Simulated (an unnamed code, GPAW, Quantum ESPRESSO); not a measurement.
# Monolayer T-TaS2: surface electronic structure, part 5 of 9

Aim: the bands that angle-resolved photoemission would see on monolayer T-TaS2, and the vacuum level. The plain 1×1 cell leaves out the charge-density wave that the real sheet forms. Spin–orbit coupling is left out of the bands unless a step names it.

unnamed code, Quantum ESPRESSO 7.5 and GPAW 26.7.0; DFT, LDA, plane-wave PAW, default files, scalar-relativistic (the session's first sound run).

So far, work function, upper face (eV): step 3 (relaxing the atoms, LDA) 5.10; step 4 (bands by layer, LDA) 5.24; step 6 (Quantum ESPRESSO: planar potential) 5.24.

**7. Projected DOS and spectra**

Level of this step: DFT, LDA, plane waves, ultrasoft GBRV pseudopotentials, scalar-relativistic (Quantum ESPRESSO).

projwfc.x splits the states by atom and shell, which the spectra need, since each shell has its own cross section.

Contents of projwfc.in:

```
&projwfc
  prefix = 'pes'
  outdir = './tmp'
  filpdos = 'pes'
  ngauss = 0
  degauss = 0.00882
  DeltaE = 0.05
  Emin = -29.96
  Emax = 12.04
/
```

On the command line:

```console
$ OMP_NUM_THREADS=1 mpirun -n 4 projwfc.x -in projwfc.in > projwfc.out
```

The program printed:

```text
[banner, memory and clock lines left out]
Program PROJWFC v.7.5 starts

          URL

     ./tmp/pes.save/

     IMPORTANT: XC functional enforced from input :
     Exchange-correlation= PZ
                           (   1   1   0   0   0   0   0)
     Any further DFT definition will be discarded
     Please, verify this is what you really want

     negative rho (up, down):  4.858E-02 4.858E-02

     Gaussian broadening (read from input): ngauss,degauss=   0    0.008820

     Calling projwave ....
     one sub-group per band group will be used

     linear algebra parallelized on   4 procs

  Problem Sizes
  natomwfc =           21
  nx       =           11
  nbnd     =           21
  nkstot   =           38
  npwx     =         1296
  nkb      =           61

     Atomic states used for projection
     (read from pseudopotential files):

     state #   1: atom   1 (S  ), wfc  1 (l=0 m= 1)
     state #   2: atom   1 (S  ), wfc  2 (l=1 m= 1)
     state #   3: atom   1 (S  ), wfc  2 (l=1 m= 2)
     state #   4: atom   1 (S  ), wfc  2 (l=1 m= 3)
     state #   5: atom   2 (Ta ), wfc  1 (l=0 m= 1)
     state #   6: atom   2 (Ta ), wfc  2 (l=1 m= 1)
     state #   7: atom   2 (Ta ), wfc  2 (l=1 m= 2)
     state #   8: atom   2 (Ta ), wfc  2 (l=1 m= 3)
     state #   9: atom   2 (Ta ), wfc  3 (l=2 m= 1)
     state #  10: atom   2 (Ta ), wfc  3 (l=2 m= 2)
     state #  11: atom   2 (Ta ), wfc  3 (l=2 m= 3)
     state #  12: atom   2 (Ta ), wfc  3 (l=2 m= 4)
     state #  13: atom   2 (Ta ), wfc  3 (l=2 m= 5)
     state #  14: atom   2 (Ta ), wfc  4 (l=0 m= 1)
     state #  15: atom   2 (Ta ), wfc  5 (l=1 m= 1)
     state #  16: atom   2 (Ta ), wfc  5 (l=1 m= 2)
     state #  17: atom   2 (Ta ), wfc  5 (l=1 m= 3)
     state #  18: atom   3 (S  ), wfc  1 (l=0 m= 1)
     state #  19: atom   3 (S  ), wfc  2 (l=1 m= 1)
     state #  20: atom   3 (S  ), wfc  2 (l=1 m= 2)
     state #  21: atom   3 (S  ), wfc  2 (l=1 m= 3)

 k =   0.0000000000  0.0000000000  0.0000000000
==== e(   1) =   -68.59160 eV ====
     psi = 0.971*[#   5]+0.008*[#   2]+0.008*[#  19]+0.007*[#  14]+0.003*[#   9]
          +0.002*[#   1]+0.002*[#  18]
    |psi|^2 = 1.000
==== e(   2) =   -35.09019 eV ====
     psi = 0.974*[#   6]+0.009*[#  15]+0.005*[#   1]+0.005*[#  18]+0.004*[#   2]
          +0.004*[#  19]
    |psi|^2 = 1.000
==== e(   3) =   -35.01012 eV ====
     psi = 0.487*[#   7]+0.487*[#   8]+0.011*[#  16]+0.011*[#  17]
    |psi|^2 = 1.000
==== e(   4) =   -35.01012 eV ====
     psi = 0.487*[#   7]+0.487*[#   8]+0.011*[#  16]+0.011*[#  17]
    |psi|^2 = 1.000
==== e(   5) =   -14.90061 eV ====
     psi = 0.415*[#  14]+0.275*[#   1]+0.275*[#  18]+0.014*[#   5]+0.010*[#   2]
          +0.010*[#  19]
    |psi|^2 = 0.999
==== e(   6) =   -13.28461 eV ====
     psi = 0.372*[#  15]+0.303*[#   1]+0.303*[#  18]+0.019*[#   6]+0.001*[#   2]
          +0.001*[#  19]
    |psi|^2 = 0.999
==== e(   7) =    -6.44456 eV ====
     psi = 0.327*[#   9]+0.254*[#   2]+0.254*[#  19]+0.053*[#   1]+0.053*[#  18]
          +0.035*[#  14]+0.015*[#   5]
    |psi|^2 = 0.990
==== e(   8) =    -3.81301 eV ====
     psi = 0.219*[#  12]+0.219*[#  13]+0.107*[#   3]+0.107*[#   4]+0.107*[#  20]
          +0.107*[#  21]+0.062*[#  10]+0.062*[#  11]
    |psi|^2 = 0.991
==== e(   9) =    -3.81301 eV ====
     psi = 0.219*[#  12]+0.219*[#  13]+0.107*[#   3]+0.107*[#   4]+0.107*[#  20]
          +0.107*[#  21]+0.062*[#  10]+0.062*[#  11]
    |psi|^2 = 0.991
==== e(  10) =    -2.71086 eV ====
     psi = 0.476*[#   2]+0.476*[#  19]+0.030*[#  15]+0.005*[#   6]+0.002*[#   1]
          +0.002*[#  18]
    |psi|^2 = 0.992
==== e(  11) =    -0.49521 eV ====
     psi = 0.244*[#   3]+0.244*[#   4]+0.244*[#  20]+0.244*[#  21]+0.006*[#  16]
          +0.006*[#  17]
    |psi|^2 = 0.989
==== e(  12) =    -0.49521 eV ====
     psi = 0.244*[#   3]+0.244*[#   4]+0.244*[#  20]+0.244*[#  21]+0.006*[#  16]
          +0.006*[#  17]
    |psi|^2 = 0.989
==== e(  13) =     0.17766 eV ====
     psi = 0.305*[#  10]+0.305*[#  11]+0.168*[#  12]+0.168*[#  13]+0.007*[#   3]
          +0.007*[#   4]+0.007*[#  20]+0.007*[#  21]
    |psi|^2 = 0.974
==== e(  14) =     0.17766 eV ====
     psi = 0.305*[#  10]+0.305*[#  11]+0.168*[#  12]+0.168*[#  13]+0.007*[#   3]
          +0.007*[#   4]+0.007*[#  20]+0.007*[#  21]
    |psi|^2 = 0.974
==== e(  15) =     0.32294 eV ====
     psi = 0.589*[#   9]+0.168*[#   2]+0.168*[#  19]+0.007*[#   1]+0.007*[#  18]

    |psi|^2 = 0.940
==== e(  16) =     4.28787 eV ====
     psi = 0.134*[#   3]+0.134*[#   4]+0.134*[#  20]+0.134*[#  21]+0.112*[#  10]
          +0.112*[#  11]+0.101*[#  12]+0.101*[#  13]
    |psi|^2 = 0.961
[...]
psi = 0.134*[#   3]+0.134*[#   4]+0.134*[#  20]+0.134*[#  21]+0.112*[#  10]
          +0.112*[#  11]+0.101*[#  12]+0.101*[#  13]
[...]
psi = 0.143*[#  14]+0.045*[#   1]+0.045*[#  18]+0.032*[#   9]+0.009*[#   2]
          +0.009*[#  19]
[...]
psi = 0.024*[#  15]+0.005*[#   1]+0.005*[#  18]
[...]
+0.014*[#  19]
[...]
k =   0.0000000000  0.0962250448  0.0000000000
[...]
+0.003*[#   9]+0.002*[#  14]
[...]
+0.003*[#  19]
[...]
psi = 0.487*[#   7]+0.487*[#   8]+0.011*[#  16]+0.011*[#  17]
[...]
+0.015*[#   5]+0.009*[#   2]+0.009*[#  19]
[...]
+0.006*[#  11]+0.001*[#  12]+0.001*[#  13]+0.001*[#   2]+0.001*[#  19]

[...]
+0.038*[#  14]+0.013*[#   5]
[...]
+0.087*[#  21]+0.073*[#   2]+0.073*[#  19]+0.050*[#  10]+0.050*[#  11]
          +0.025*[#  15]+0.001*[#  16]+0.001*[#  17]
[...]
+0.111*[#  21]+0.070*[#  10]+0.070*[#  11]+0.002*[#  16]+0.002*[#  17]

[...]
+0.027*[#   4]+0.027*[#  20]+0.027*[#  21]+0.012*[#  15]+0.006*[#   6]

[...]
+0.067*[#  11]+0.039*[#   9]+0.024*[#  12]+0.024*[#  13]+0.017*[#  14]
          +0.013*[#   1]+0.013*[#  18]+0.004*[#   2]+0.004*[#  19]+0.003*[#  16]
          +0.003*[#  17]
[...]
+0.089*[#  11]+0.044*[#  12]+0.044*[#  13]+0.006*[#  16]+0.006*[#  17]

[...]
+0.074*[#   2]+0.074*[#  19]+0.013*[#   3]+0.013*[#   4]+0.013*[#  20]
          +0.013*[#  21]+0.006*[#   1]+0.006*[#  18]+0.005*[#  14]+0.002*[#  16]
          +0.002*[#  17]
[...]
+0.073*[#   4]+0.073*[#  20]+0.073*[#  21]+0.001*[#  16]+0.001*[#  17]

[...]
+0.056*[#  12]+0.056*[#  13]+0.054*[#   3]+0.054*[#   4]+0.054*[#  20]
[...]
+0.001*[#   4]+0.001*[#  20]+0.001*[#  21]
[...]
+0.003*[#  20]+0.003*[#  21]+0.002*[#   7]+0.002*[#   8]
[...]
+0.002*[#  17]+0.002*[#   7]+0.002*[#   8]
[...]
+0.034*[#  11]+0.004*[#  16]+0.004*[#  17]+0.003*[#   9]
[...]
+0.002*[#  16]+0.002*[#  17]
[...]
+0.004*[#  15]+0.003*[#  14]
[...]
+0.001*[#   9]
[...]
+0.002*[#  10]+0.002*[#  11]+0.001*[#   2]+0.001*[#  19]
[...]
+0.005*[#  21]+0.002*[#   2]+0.002*[#  19]
[...]
+0.006*[#   2]+0.006*[#  19]+0.002*[#  10]+0.002*[#  11]
[...]
+0.003*[#  20]+0.003*[#  21]+0.001*[#   5]
[...]
k =   0.0000000000  0.2886751345  0.0000000000
[...]
+0.002*[#   1]+0.002*[#   9]+0.002*[#  18]
[...]
+0.002*[#  20]+0.002*[#  21]+0.002*[#   2]+0.002*[#  19]
[...]
+0.002*[#   4]+0.002*[#  20]+0.002*[#  21]
[...]
+0.003*[#   4]+0.003*[#  20]+0.003*[#  21]+0.002*[#  15]
[...]
+0.001*[#  20]+0.001*[#  21]
[...]
+0.031*[#  20]+0.031*[#  21]+0.021*[#  15]+0.006*[#   5]
[...]
+0.003*[#  11]+0.002*[#  16]+0.002*[#  17]
[...]
+0.001*[#   7]+0.001*[#   8]
[...]
+0.010*[#  18]+0.003*[#  14]
[...]
+0.002*[#   5]
[...]
+0.006*[#  21]+0.002*[#   5]
[...]
+0.009*[#   4]+0.009*[#  20]+0.009*[#  21]+0.003*[#   9]
[...]
k =   0.0000000000  0.3849001793  0.0000000000
[...]
+0.001*[#  12]+0.001*[#  13]
[...]
+0.002*[#   1]+0.002*[#  18]
[...]
+0.012*[#  16]+0.012*[#  17]+0.002*[#   6]+0.001*[#   5]
[...]
+0.002*[#   7]+0.002*[#   8]
[...]
+0.015*[#   5]+0.006*[#  16]+0.006*[#  17]+0.002*[#   9]
[...]
+0.002*[#  14]
[...]
+0.002*[#   3]+0.002*[#   4]+0.002*[#  20]+0.002*[#  21]
[...]
k =   0.0000000000  0.4811252242  0.0000000000
[...]
+0.006*[#  17]+0.003*[#   1]+0.003*[#  18]+0.001*[#  14]
[...]
+0.004*[#   2]+0.004*[#  19]+0.003*[#   5]+0.001*[#   9]
[...]
k =   0.0000000000 -0.5773502690  0.0000000000
[...]
+0.010*[#  18]+0.009*[#   6]+0.005*[#   7]+0.005*[#   8]
[...]
psi = 0.473*[#  12]+0.473*[#  13]+0.024*[#  10]+0.024*[#  11]
[...]
k =   0.0833333333  0.1443375673  0.0000000000
[...]
k =   0.0833333333  0.2405626121  0.0000000000
[...]
k =   0.0833333333  0.3367876569  0.0000000000
[...]
k =   0.0833333333  0.4330127018  0.0000000000
[...]
k =   0.0833333333  0.5292377466  0.0000000000
[...]
k =   0.1666666667  0.2886751345  0.0000000000
[...]
k =   0.1666666667  0.3849001794  0.0000000000
[...]
k =   0.1666666667  0.4811252242  0.0000000000
[...]
k =   0.1666666667  0.5773502691  0.0000000000
[...]
+0.002*[#  18]
[...]
k =   0.2500000000  0.4330127018  0.0000000000
[...]
+0.005*[#  21]
[...]
+0.002*[#   6]
[...]
+0.011*[#  13]
[...]
+0.100*[#   4]+0.100*[#  20]+0.100*[#  21]+0.043
[... cut ...]
 = 0.922*[#   5]+0.030*[#  16]+0.030*[#  17]+0.005*[#  14]+0.004*[#   2]
[...]
+0.002*[#   5]
[...]
+0.008*[#   4]+0.008*[#  20]+0.008*[#  21]+0.004*[#   9]
[...]
k =   0.0000000000  0.3849001793  0.0000000000
[...]
+0.002*[#   1]+0.002*[#  18]
[...]
+0.012*[#  16]+0.012*[#  17]+0.002*[#   6]+0.001*[#   5]
[...]
+0.002*[#   7]+0.002*[#   8]
[...]
+0.009*[#  11]+0.006*[#  14]
[...]
+0.006*[#  14]+0.003*[#   5]
[...]
+0.015*[#   5]+0.006*[#  16]+0.006*[#  17]+0.002*[#   9]
[...]
+0.002*[#  14]
[...]
+0.001*[#  13]
[...]
+0.002*[#   3]+0.002*[#   4]+0.002*[#  20]+0.002*[#  21]
[...]
k =   0.0000000000  0.4811252242  0.0000000000
[...]
+0.001*[#   2]+0.001*[#  19]
[...]
+0.006*[#  17]+0.003*[#   1]+0.003*[#  18]+0.001*[#  14]
[...]
+0.004*[#   2]+0.004*[#  19]+0.003*[#   5]+0.001*[#   9]
[...]
+0.135*[#  21]+0.014*[#  12]+0.014*[#  13]
[...]
+0.002*[#   7]+0.002*[#   8]
[...]
+0.010*[#   4]+0.010*[#  20]+0.010*[#  21]
[...]
+0.011*[#  10]+0.011*[#  11]
[...]
+0.112*[#  21]+0.013*[#  12]+0.013*[#  13]
[...]
+0.001*[#  16]+0.001*[#  17]
[...]
+0.007*[#  21]+0.006*[#  12]+0.006*[#  13]
[...]
+0.007*[#  13]+0.005*[#   3]+0.005*[#   4]+0.005*[#  20]+0.005*[#  21]

[...]
+0.016*[#  13]+0.015*[#   1]+0.015*[#  18]+0.002*[#  16]+0.002*[#  17]

[...]
k =   0.0000000000 -0.5773502690  0.0000000000
[...]
+0.003*[#  21]+0.003*[#  12]+0.003*[#  13]
[...]
+0.007*[#  19]+0.003*[#   1]+0.003*[#  18]
[...]
psi = 0.488*[#   7]+0.488*[#   8]+0.007*[#  16]+0.007*[#  17]+0.002*[#   3]
          +0.002*[#   4]+0.002*[#  20]+0.002*[#  21]
    |psi|^2 = 1.000
==== e(   4) =   -35.01778 eV ====
     psi = 0.974*[#   6]+0.005*[#  15]+0.005*[#   3]+0.005*[#   4]+0.005*[#  20]
          +0.005*[#  21]
    |psi|^2 = 1.000
==== e(   5) =   -13.29820 eV ====
     psi = 0.341*[#   1]+0.341*[#  18]+0.091*[#  10]+0.091*[#  11]+0.046*[#  12]
          +0.046*[#  13]+0.031*[#  14]+0.004*[#   2]+0.004*[#  19]+0.001*[#   5]

    |psi|^2 = 1.000
==== e(   6) =   -12.45132 eV ====
     psi = 0.370*[#   1]+0.370*[#  18]+0.108*[#  16]+0.108*[#  17]+0.021*[#  15]
          +0.009*[#   7]+0.009*[#   8]+0.002*[#   2]+0.002*[#  19]+0.001*[#   6]

    |psi|^2 = 0.999
==== e(   7) =    -7.00125 eV ====
     psi = 0.135*[#   3]+0.135*[#   4]+0.135*[#  20]+0.135*[#  21]+0.124*[#  14]
          +0.074*[#  12]+0.074*[#  13]+0.064*[#  10]+0.064*[#  11]+0.016*[#   9]
          +0.010*[#   2]+0.010*[#  19]+0.008*[#   5]+0.003*[#   1]+0.003*[#  18]

    |psi|^2 = 0.989
==== e(   8) =    -4.93395 eV ====
     psi = 0.185*[#   3]+0.185*[#   4]+0.185*[#  20]+0.185*[#  21]+0.085*[#  15]
          +0.043*[#  16]+0.043*[#  17]+0.021*[#   2]+0.021*[#  19]+0.010*[#   1]
          +0.010*[#  18]+0.009*[#   6]+0.005*[#   7]+0.005*[#   8]
    |psi|^2 = 0.992
==== e(   9) =    -4.45973 eV ====
     psi = 0.230*[#   2]+0.230*[#  19]+0.144*[#   9]+0.109*[#  12]+0.109*[#  13]
          +0.042*[#   1]+0.042*[#  18]+0.016*[#   3]+0.016*[#   4]+0.016*[#  20]
          +0.016*[#  21]+0.010*[#  10]+0.010*[#  11]+0.003*[#  14]
    |psi|^2 = 0.992
==== e(  10) =    -3.88442 eV ====
     psi = 0.215*[#  10]+0.215*[#  11]+0.135*[#   3]+0.135*[#   4]+0.135*[#  20]
          +0.135*[#  21]+0.011*[#  12]+0.011*[#  13]
    |psi|^2 = 0.993
==== e(  11) =    -2.76300 eV ====
     psi = 0.415*[#   2]+0.415*[#  19
```

Numbers from this step:

```
share of occupied states in no projected shell : 0.0075 of the occupied states in the window
DOS at the Fermi level                         : 1.504 states/eV/cell
```

The DOS has structure finer than the step of the table below, so its rows give means over 1 eV, whole bins alone (the curve runs from -16.7 to 5.32 eV). Peaks (eV: height): total -13.3: 5.04, -5.3: 3.83, -4.3: 3.82, -3.9: 5.85; S 3p -5.3: 2.37, -3.9: 3.54, -2.8: 2.65, -2.5: 2.55; Ta 5d -3.9: 1.89, 1.8: 1.81, 2.5: 2.27, 3.0: 1.81; S 3s -13.3: 3.28; Ta 6p -13.7: 0.272, -13.3: 0.896, -5.3: 0.405, -4.0: 0.171.

The DOS by E, zero at the Fermi level; means over each step; values in states/eV/cell:

```
E (eV)  total     S 3p    Ta 5d     S 3s    Ta 6p    Ta 6s
   -16      0        0        0        0        0        0
   -15  0.209  0.00468   2.4e-4    0.111   0.0251   0.0681
   -14  0.660   0.0145   0.0253    0.368    0.149    0.102
   -13   3.02   0.0288    0.385     2.07    0.488   0.0516
   -12  0.109   6.1e-4  0.00333   0.0799   0.0244   3.0e-4
   -11      0        0        0        0        0        0
   -10      0        0        0        0        0        0
    -9      0        0        0        0        0        0
    -8      0        0        0        0        0        0
    -7  0.390    0.219    0.109  0.00748  0.00276   0.0475
    -6   1.54    0.856    0.423   0.0867   0.0415    0.120
    -5   2.53     1.54    0.642   0.0657    0.209   0.0440
    -4   3.49     2.11     1.09    0.132    0.103   0.0329
    -3   2.15     1.63    0.330   0.0687   0.0843   0.0261
    -2   1.70     1.39    0.220   0.0248   0.0483  0.00763
    -1  0.712    0.303    0.366   0.0141  0.00796  0.00613
     0   1.23    0.369    0.799  0.00991  0.00874  0.00794
     1   1.40    0.499    0.829  0.00670   0.0154  0.00640
     2   1.46    0.331     1.03   0.0136   0.0298   0.0121
     3   1.65    0.219     1.27   0.0269   0.0293   0.0561
     4   2.18    0.706     1.00    0.123   0.0584   0.0273
```

[end of part 5 of 9]

[Logs are printed without paths, hosts, clocks, repeated set-up lines and the standing remarks that a program may print on its own settings, such as how far it seeks lower states.]

[Hosts, paths, dates, database ids (printed as entryN), source tags and the programs' standing remarks are cut or masked in the printed files.]

[Maps of the electrostatic potential energy from the unnamed code leave out the sawtooth potential of an applied field or a dipole correction, so their vacuum need not be flat; work functions include it.]
